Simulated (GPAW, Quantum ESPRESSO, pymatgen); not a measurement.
# Which functional reproduces the cell of V3Si?

The experiment: a structure determination of V3Si (Physica Status Solidi, Sectio A: Applied Research 44 499 1977; from the Crystallography Open Database) gives coordinates of symmetry Pm-3n and, in the standard setting, a = 4.7249 Å; the temperature isn't stated. Of 3 other database entries left by a screen for date, conditions and known doubts (one for each paper, copies merged, outliers from papers on other subjects dropped), 3 agree within 0.3 % on the edges; their volumes differ by -0.2 to +0.8 %. An edge of 4.7243 Å at 300 K is reported in arxiv:2309.11055. The runs start from another database entry of the same phase, one of these (a = 4.7320 Å). The calculations give a static lattice, without the thermal and zero-point expansion that the measured cell holds, so a cell somewhat smaller than measured can be the better one. How near does each level of theory come, and at what cost?

Calculated with Quantum ESPRESSO 7.5; plane-wave DFT, scalar-relativistic, without spin-orbit coupling; levels PBE, PBEsol, LDA, rVV10, rev-vdW-DF2 and PBE-D3(BJ), program as each step says.

This is a report of a sequence of runs, with most program output left out.

### Step 1. Set-up

It takes space group Pm-3n (No. 223, cubic). The conventional cell has a = 4.732 Å, b = 4.732 Å, c = 4.732 Å, α = 90.00°, β = 90.00°, γ = 90.00°. Nearest to V lie 2 V at 2.37 Å and 4 Si at 2.65 Å. Si has 12 V at 2.65 Å nearest. Farther neighbours are not listed.

As a file:

```cif
data_structure
_symmetry_space_group_name_H-M 'P 1'
_symmetry_Int_Tables_number 1
_cell_length_a 4.7320
_cell_length_b 4.7320
_cell_length_c 4.7320
_cell_angle_alpha 90.000
_cell_angle_beta 90.000
_cell_angle_gamma 90.000
_cell_volume 105.96
loop_
_atom_site_label
_atom_site_type_symbol
_atom_site_fract_x
_atom_site_fract_y
_atom_site_fract_z
_atom_site_occupancy
V1 V 0.25000 0.00000 0.50000 1
V2 V 0.50000 0.75000 0.00000 1
V3 V 0.75000 0.00000 0.50000 1
V4 V 0.50000 0.25000 0.00000 1
V5 V 0.00000 0.50000 0.75000 1
V6 V 0.00000 0.50000 0.25000 1
Si7 Si 0.00000 0.00000 0.00000 1
Si8 Si 0.50000 0.50000 0.50000 1
```

### Step 2. PBE, the base run (Quantum ESPRESSO, GBRV 1.5 ultrasoft)

The work starts with PBE at the base settings of this series. The cutoff is 544 eV.

Contents of pw.in:

```
&control
  calculation = 'vc-relax'
  pseudo_dir = './'
  outdir = './tmp'
  disk_io = 'none'
  tstress = .true.
  tprnfor = .true.
  forc_conv_thr = 3.89e-04
  etot_conv_thr = 1.0e-4
  nstep = 60
/
&system
  ibrav = 0
  nat = 8
  ntyp = 2
  ecutwfc = 40
  ecutrho = 240
  occupations = 'smearing'
  smearing = 'fd'
  degauss = 0.00367
  nspin = 2
  starting_magnetization(1) = 0.40
/
&electrons
  conv_thr = 4.0e-08
  mixing_beta = 0.4
  electron_maxstep = 120
/
&ions
/
&cell
  press_conv_thr = 0.15
/
ATOMIC_SPECIES
  V 50.941 v_pbe_v1.4.uspp.F.UPF
  Si 28.085 si_pbe_v1.uspp.F.UPF
CELL_PARAMETERS angstrom
  4.73200000 0.00000000 0.00000000
  0.00000000 4.73200000 0.00000000
  0.00000000 0.00000000 4.73200000
ATOMIC_POSITIONS crystal
  V 0.25000000 0.00000000 0.50000000
  V 0.50000000 0.75000000 0.00000000
  V 0.75000000 0.00000000 0.50000000
  V 0.50000000 0.25000000 0.00000000
  V 0.00000000 0.50000000 0.75000000
  V 0.00000000 0.50000000 0.25000000
  Si 0.00000000 0.00000000 0.00000000
  Si 0.50000000 0.50000000 0.50000000
K_POINTS automatic
  7 7 7 0 0 0
```

Run with:

```console
> OMP_NUM_THREADS=1 mpirun -n 4 pw.x -nk 4 -in pw.in > pw.x.log
```

It took 3.3 min on 4 MPI ranks of Arm Neoverse V1, shared host; peak memory 0.63 GiB; 13 min of CPU time.

The steps of the relaxation:

```tsv
step	energy less that of the first step (eV)	largest force (eV/Å)	volume (Å³)
1	0.0000	0.0000	105.96
2	-0.0253	0.0000	103.92
3	-0.0254	0.0000	103.84
4	-0.0254	0.0000	103.82
5	-0.0252	0.0000	103.82
```

```tsv
conventional cell, symmetrised	before	after	change
a (Å)	4.732	4.700	-0.7 %
b (Å)	4.732	4.700	-0.7 %
c (Å)	4.732	4.700	-0.7 %
volume (Å³/atom)	13.24	12.98	-2.0 %
```

The relaxed structure:

```cif
data_structure
_symmetry_space_group_name_H-M 'P 1'
_symmetry_Int_Tables_number 1
_cell_length_a 4.7000
_cell_length_b 4.7000
_cell_length_c 4.7000
_cell_angle_alpha 90.000
_cell_angle_beta 90.000
_cell_angle_gamma 90.000
_cell_volume 103.82
loop_
_atom_site_label
_atom_site_type_symbol
_atom_site_fract_x
_atom_site_fract_y
_atom_site_fract_z
_atom_site_occupancy
V1 V 0.25000 0.00000 0.50000 1
V2 V 0.50000 0.75000 0.00000 1
V3 V 0.75000 0.00000 0.50000 1
V4 V 0.50000 0.25000 0.00000 1
V5 V 0.00000 0.50000 0.75000 1
V6 V 0.00000 0.50000 0.25000 1
Si7 Si 0.00000 0.00000 0.00000 1
Si8 Si 0.50000 0.50000 0.50000 1
```

Quantum ESPRESSO ends a cell relaxation with one calculation on a basis chosen anew, whose energy isn't comparable with those of the walk. The program keeps the symmetry of the start, so no distortion to lower symmetry was tested.

Conventional cell: a = 4.7000 Å (-0.53 %); volume 12.978 Å³ an atom; the starting moments died out.

PBE: volume error -1.6 %.

### Step 3. PBEsol

PBEsol was built with lattice constants of solids in mind.

pw.in: that of step 2 with these lines changed.

```diff
@@ -34,4 +34,4 @@
 ATOMIC_SPECIES
-  V 50.941 v_pbe_v1.4.uspp.F.UPF
-  Si 28.085 si_pbe_v1.uspp.F.UPF
+  V 50.941 v_pbesol_v1.4.uspp.F.UPF
+  Si 28.085 si_pbesol_v1.uspp.F.UPF
 CELL_PARAMETERS angstrom
```

Elapsed: 3.1 min, on 4 MPI ranks; peak memory 0.63 GiB.

Conventional cell: a = 4.6487 Å (-1.61 %); volume 12.558 Å³ an atom; the starting moments died out.

PBEsol: volume error -4.8 %, against -1.6 % for PBE; the edges move by 1.09 % at most.

### Step 4. LDA

LDA binds too strongly as a rule, so it should give a small cell.

pw.in: that of step 3 with these lines changed.

```diff
@@ -34,4 +34,4 @@
 ATOMIC_SPECIES
-  V 50.941 v_pbesol_v1.4.uspp.F.UPF
-  Si 28.085 si_pbesol_v1.uspp.F.UPF
+  V 50.941 v_lda_v1.4.uspp.F.UPF
+  Si 28.085 si_lda_v1.uspp.F.UPF
 CELL_PARAMETERS angstrom
```

Wall time 3.1 min (4 MPI ranks); peak memory 0.64 GiB; 12 min of CPU time.

Conventional cell: a = 4.6069 Å (-2.50 %); volume 12.222 Å³ an atom; the starting moments died out.

LDA: volume error -7.3 %, against -1.6 % for PBE; the edges move by 1.98 % at most.

### Step 5. rVV10

rVV10 joins a stiff exchange to a nonlocal correlation term; it runs on the PBE potentials.

pw.in: that of step 4 with these lines changed.

```diff
@@ -20,2 +20,3 @@
   degauss = 0.00367
+  input_dft = 'rvv10'
   nspin = 2
@@ -34,4 +35,4 @@
 ATOMIC_SPECIES
-  V 50.941 v_lda_v1.4.uspp.F.UPF
-  Si 28.085 si_lda_v1.uspp.F.UPF
+  V 50.941 v_pbe_v1.4.uspp.F.UPF
+  Si 28.085 si_pbe_v1.uspp.F.UPF
 CELL_PARAMETERS angstrom
```

Wall time 3.1 min (4 MPI ranks); peak memory 0.9 GiB.

Conventional cell: a = 4.7127 Å (-0.26 %); volume 13.083 Å³ an atom; the starting moments died out.

rVV10: volume error -0.8 %, against -1.6 % for PBE; the edges move by 0.27 % at most.

### Step 6. rev-vdW-DF2

rev-vdW-DF2 pairs the second vdW-DF kernel with a softer exchange; it runs on the PBE potentials.

pw.in: that of step 5 with these lines changed.

```diff
@@ -20,3 +20,3 @@
   degauss = 0.00367
-  input_dft = 'rvv10'
+  input_dft = 'vdw-df2-b86r'
   nspin = 2
```

Wall time 3.8 min (4 MPI ranks); peak memory 0.9 GiB; 15 min of CPU time.

Conventional cell: a = 4.6767 Å (-1.02 %); volume 12.786 Å³ an atom; the starting moments died out.

rev-vdW-DF2: volume error -3.0 %, against -1.6 % for PBE; the edges move by 0.50 % at most.

### Step 7. PBE (GPAW)

PBE is run once more in GPAW, as an independent check.

An ASE script drives it: GPAW 26.7.0, plane waves to 700 eV, k-mesh 7×7×7, Fermi–Dirac 0.05 eV, symmetry fixed, BFGS on atoms and cell to 0.01 eV/Å.

Run with:

```console
> OMP_NUM_THREADS=1 mpirun -n 4 gpaw python run.py > run.log
```

Conventional cell: a = 4.7125 Å (-0.26 %); volume 13.082 Å³ an atom; the starting moments died out.

PBE (GPAW): volume error -0.8 %, against -1.6 % for PBE; the edges move by 0.27 % at most; the session doesn't test why, and the cutoff of that run wasn't checked.

### Step 8. PBE-D3(BJ)

Semilocal functionals miss long-range dispersion, so an attractive term is added, which should shrink the cell.

pw.in: that of step 6 with these lines changed.

```diff
@@ -20,3 +20,5 @@
   degauss = 0.00367
-  input_dft = 'vdw-df2-b86r'
+  vdw_corr = 'dft-d3'
+  dftd3_version = 4
+  dftd3_threebody = .false.
   nspin = 2
```

Run with:

```console
> OMP_NUM_THREADS=1 mpirun -n 4 pw.x -nk 4 -in pw.in > pw.x.log
```

The job ended after 3.3 min (4 MPI ranks; peak memory 0.66 GiB).

Conventional cell: a = 4.6335 Å (-1.93 %); volume 12.435 Å³ an atom; the starting moments died out.

PBE-D3(BJ): volume error -5.7 %, against -1.6 % for PBE; the edges move by 1.42 % at most.

### Step 9. Side by side

```tsv
run	Δa (%)	ΔV (%)	wall time
PBE	-0.53	-1.6	3.3 min
PBEsol	-1.61	-4.8	3.1 min
LDA	-2.50	-7.3	3.1 min
rVV10	-0.26	-0.8	3.1 min
rev-vdW-DF2	-1.02	-3.0	3.8 min
PBE (GPAW)	-0.26	-0.8	–
PBE-D3(BJ)	-1.93	-5.7	3.3 min
```

Quantum ESPRESSO times are on 4 MPI ranks of Arm Neoverse V1, shared host.

### Step 10. Results

* measured volume: 13.185 Å³ an atom
* range over the levels shown, base settings: -7.3 to -0.8 %
* a, rVV10: 4.7127 Å (measured 4.7249 Å)

In words: Among the levels shown here at base settings, second runs of a level in another program or with other potentials apart, nearest the measured volume is rVV10 (-0.8 %) and furthest LDA (-7.3 %). Thermal and zero-point motion add to the measured volume, from a few tenths of a percent in stiff or open networks to a few percent in soft salts, soft metals and crystals of the lightest elements, and a static lattice lacks it, so the fair target lies somewhat below the measured value, by an amount that wasn't calculated. The other entries differ from the reference by up to 0.8 % in volume. The order among levels that lie close together is therefore not settled, and convergence was looked at for the base level at most. Even PBE lies below the measured volume. Dispersion changes the volume by -4.1 points in PBE-D3(BJ). PBE (GPAW) lands +0.8 points from the PBE run in Quantum ESPRESSO; the session doesn't test why, and the cutoff of that run wasn't checked. Among the Quantum ESPRESSO levels shown, wall times run from 3.1 min (PBEsol) to 3.8 min (rev-vdW-DF2); they depend on the number of relaxation steps and on a shared host as well as on the functional. The series held 12 more runs that this account leaves out, of which 1 used unsound settings on purpose. Further levels at base settings are among them, so «nearest», «furthest» and the ranges hold for the levels shown alone.

[Logs are printed without paths, hosts, clocks, repeated set-up lines and the standing remarks that a program may print on its own settings, such as how far it seeks lower states.]

[Hosts, paths, dates, database ids (printed as entryN), source tags and the programs' standing remarks are cut or masked in the printed files.]

[Quantum ESPRESSO's closing line is left out.]
